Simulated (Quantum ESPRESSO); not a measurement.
# ZrPbO3 (Pm-3m): zone-centre phonons, part 3 of 3

Aim: the zone-centre modes of ZrPbO3 (Pm-3m).

Quantum ESPRESSO 7.5; DFT LDA, scalar-relativistic, plane waves, PseudoDojo norm-conserving pseudopotentials.

So far. Step 5 (Linear response at Γ): The acoustic modes at Γ come out as far as 2.7 cm⁻¹ from zero, where they should vanish, a small numerical error; the Born charges miss their sum rule by 0.0015 e, which is good. The lowest optical mode is imaginary, 142i cm⁻¹, an instability at this level and on this k mesh. Step 6 (Modes with the sum rule): The rule also moves an optical mode by 1.1 cm⁻¹. The relaxed cell has a = 4.108 Å (conventional setting).

## 7. Sum rules set otherwise (asr no)

Without the rule the raw error of the acoustic modes shows.

Input file dynmat.in:

```
&input
   fildyn = 'g.dyn'
   asr = 'no'
   fileig = 'dynmat.eig'
   lperm = .true.
/
```

Started as:

```sh
> dynmat.x -in dynmat.in > dynmat.out
```

The program printed:

```text
[banner, memory and clock lines left out]
Program DYNMAT v.7.5

     Reading Dynamical Matrix from file g.dyn
     ...Force constants read
     ...epsilon and Z* read
     A direction for q was not specified:TO-LO splitting will be absent

     Polarizability (A^3 units)
     multiply by 0.336884 for Clausius-Mossotti correction
        32.571565    0.000000    0.000000
         0.000000   32.571565    0.000000
         0.000000    0.000000   32.571565

     IR activities are in (D/A)^2/amu units

# mode   [cm-1]    [THz]      IR
    1   -141.67   -4.2471   25.8561
    2   -141.67   -4.2471   25.8561
    3   -141.67   -4.2471   25.8561
    4     -2.70   -0.0810    0.0000
    5     -2.70   -0.0810    0.0000
    6     -2.70   -0.0810    0.0000
    7     28.97    0.8684    0.0000
    8     28.97    0.8684    0.0000
    9     28.97    0.8684    0.0000
   10    153.38    4.5983   10.1358
   11    153.38    4.5983   10.1358
   12    153.38    4.5983   10.1358
   13    578.00   17.3279   26.5096
   14    578.00   17.3279   26.5096
   15    578.00   17.3279   26.5096

Electronic dielectric permittivity tensor (relative, adimensional)
         6.905153    0.000000    0.000000
         0.000000    6.905153    0.000000
         0.000000    0.000000    6.905153

 ... with zone-center polar mode contributions
        22.603944    0.000000   -0.000000
         0.000000   22.603944    0.000000
        -0.000000    0.000000   22.603944

[end of the log left out, with the tail of the file of modes that dynmat.x writes under the same name]
```

Wall time 0.46 s (1 thread of Arm Neoverse V1, shared host).

Numbers from this step:

```yaml
highest_optical_zone_centre_mode_no_lo_to_term: 578 cm⁻¹
lowest_optical_zone_centre_mode: -141.7 cm⁻¹
```

Zone-centre frequencies as printed; negative means imaginary. Modes:

```tsv
mode	frequency (cm⁻¹)
1	-141.7
2	-141.7
3	-141.7
4	-2.7
5	-2.7
6	-2.7
7	28.97
8	28.97
9	28.97
10	153.4
11	153.4
12	153.4
13	578
14	578
15	578
```

Against the first rule no mode moves by more than 2.8 cm⁻¹.

## 8. Sum rules set otherwise: a sum rule for molecules or wires on a crystal

This rule also removes rotations, which suits molecules and not a crystal; it is tried to see the harm.

Input file dynmat.in:

```
&input
   fildyn = 'g.dyn'
   asr = 'zero-dim'
   fileig = 'dynmat.eig'
   lperm = .true.
/
```

Started as:

```sh
> dynmat.x -in dynmat.in > dynmat.out
```

The program printed:

```text
[banner, memory and clock lines left out]
Program DYNMAT v.7.5

     Reading Dynamical Matrix from file g.dyn
     ...Force constants read
     ...epsilon and Z* read
     Acoustic Sum Rule: || Z*(ASR) - Z*(orig)|| =    2.161740E+00
     Acoustic Sum Rule: ||dyn(ASR) - dyn(orig)||=    2.233463E-01
     A direction for q was not specified:TO-LO splitting will be absent

     Polarizability (A^3 units)
     multiply by 0.336884 for Clausius-Mossotti correction
        32.571565    0.000000    0.000000
         0.000000   32.571565    0.000000
         0.000000    0.000000   32.571565

     IR activities are in (D/A)^2/amu units

# mode   [cm-1]    [THz]      IR
    1   -161.80   -4.8506   28.9759
    2   -161.80   -4.8506   28.9759
    3   -141.54   -4.2432   25.8415
    4     -0.00   -0.0000    0.0000
    5     -0.00   -0.0000    0.0000
    6     -0.00   -0.0000    0.0000
    7     -0.00   -0.0000    0.0000
    8      0.00    0.0000    0.0000
    9      0.00    0.0000    0.0000
   10    148.93    4.4647    5.0151
   11    148.93    4.4647    5.0151
   12    153.39    4.5986   10.1433
   13    532.66   15.9686   24.3102
   14    532.66   15.9686   24.3102
   15    578.00   17.3280   26.5094

Electronic dielectric permittivity tensor (relative, adimensional)
         6.905153    0.000000    0.000000
         0.000000    6.905153    0.000000
         0.000000    0.000000    6.905153

 ... with zone-center polar mode contributions
        18.536838    2.037567    2.037567
         2.037567   18.536838    2.037567
         2.037567    2.037567   18.536838

[end of the log left out, with the tail of the file of modes that dynmat.x writes under the same name]
```

Elapsed: 0.46 s, on 1 thread.

The run ended normally, but on settings that are not sound.

The fault: a sum rule for molecules or wires on a crystal; 3 optical modes are projected out to zero frequency, as if they were rotations.

For a crystal the rule has to be 'simple' or 'crystal'.

Zone-centre frequencies as printed; negative means imaginary. Modes:

```tsv
mode	frequency (cm⁻¹)
1	-161.8
2	-161.8
3	-141.5
4	0
5	0
6	0
7	0
8	0
9	0
10	148.9
11	148.9
12	153.4
13	532.7
14	532.7
15	578
```

## 9. Modes along a direction of q (1 0 0)

A longitudinal polar mode sets up a macroscopic field that stiffens it; the term hangs on the direction from which q goes to zero.

Input file dynmat.in:

```
&input
   fildyn = 'g.dyn'
   asr = 'simple'
   fileig = 'dynmat.eig'
   q(1) = 1.0
   q(2) = 0.0
   q(3) = 0.0
/
```

Started as:

```sh
> dynmat.x -in dynmat.in > dynmat.out
```

The program printed:

```text
[banner, memory and clock lines left out]
Program DYNMAT v.7.5

     Reading Dynamical Matrix from file g.dyn
     ...Force constants read
     ...epsilon and Z* read

     Polarizability (A^3 units)
     multiply by 0.336884 for Clausius-Mossotti correction
        32.571565    0.000000    0.000000
         0.000000   32.571565    0.000000
         0.000000    0.000000   32.571565

     IR activities are in (D/A)^2/amu units

# mode   [cm-1]    [THz]      IR
    1   -141.50   -4.2421   25.8355
    2   -141.50   -4.2421   25.8355
    3     -0.00   -0.0000    0.0000
    4      0.00    0.0000    0.0000
    5      0.00    0.0000    0.0000
    6     30.10    0.9024    0.0000
    7     30.10    0.9024    0.0000
    8     30.10    0.9024    0.0000
    9     86.61    2.5965    0.6821
   10    153.42    4.5994   10.1527
   11    153.42    4.5994   10.1527
   12    320.40    9.6053   13.1371
   13    578.03   17.3290   26.5061
   14    578.03   17.3290   26.5061
   15    711.31   21.3247   48.6751

[end of the log left out, with the tail of the file of modes that dynmat.x writes under the same name]
```

Wall time 0.45 s (1 thread).

This step gave:

```yaml
highest_mode_moved_by_the_lo_to_term: 711.3 cm⁻¹
```

Zone-centre frequencies as printed; negative means imaginary. Modes:

```tsv
mode	frequency (cm⁻¹)
1	-141.5
2	-141.5
3	0
4	0
5	0
6	30.1
7	30.1
8	30.1
9	86.61
10	153.4
11	153.4
12	320.4
13	578
14	578
15	711.3
```

The field moves 3 modes; the highest of them now lies at 711 cm⁻¹, where the highest that moved away lay at 578.

## 10. Summary of results

| Quantity | Value |
| --- | --- |
| space group after relaxation | Pm-3m |
| volume per atom | 13.9 Å³ |
| gap on the k-mesh | 2.37 eV |
| highest optical zone-centre mode (no LO-TO term) | 578.0 cm⁻¹ |
| lowest optical zone-centre mode | -141.5 cm⁻¹ |
| highest mode moved by the LO-TO term | 711.3 cm⁻¹ |
| mean high-frequency dielectric constant | 6.91 |
| largest Born charge in size (third of the trace) | 5.93 e |
| imaginary optical modes at the zone centre (no q mesh in this session) | yes |

At the LDA level the optical modes of ZrPbO3 (Pm-3m) at the zone centre (no LO-TO term) run from 142i to 578 cm⁻¹, so the structure is a saddle point, with 3 modes beyond 10i cm⁻¹ there. Along the directions run, the highest mode that the macroscopic field moves lies at 711 cm⁻¹. Of the 12 optical modes, 9 are infrared active alone and 3 are silent. These are harmonic frequencies at zero temperature: anharmonic shifts and linewidths and thermal expansion are left out. Spin-orbit coupling is left out, which can matter for the heavy elements here. The structure comes from a database and need not be the phase that is stable at ambient conditions.

[Host names and launcher messages were left out of these logs when they were recorded.]

[Logs are printed without paths, hosts, clocks, repeated set-up lines and the standing remarks that a program may print on its own settings, such as how far it seeks lower states.]

[Hosts, paths, dates, database ids (printed as entryN), source tags and the programs' standing remarks are cut or masked in the printed files.]
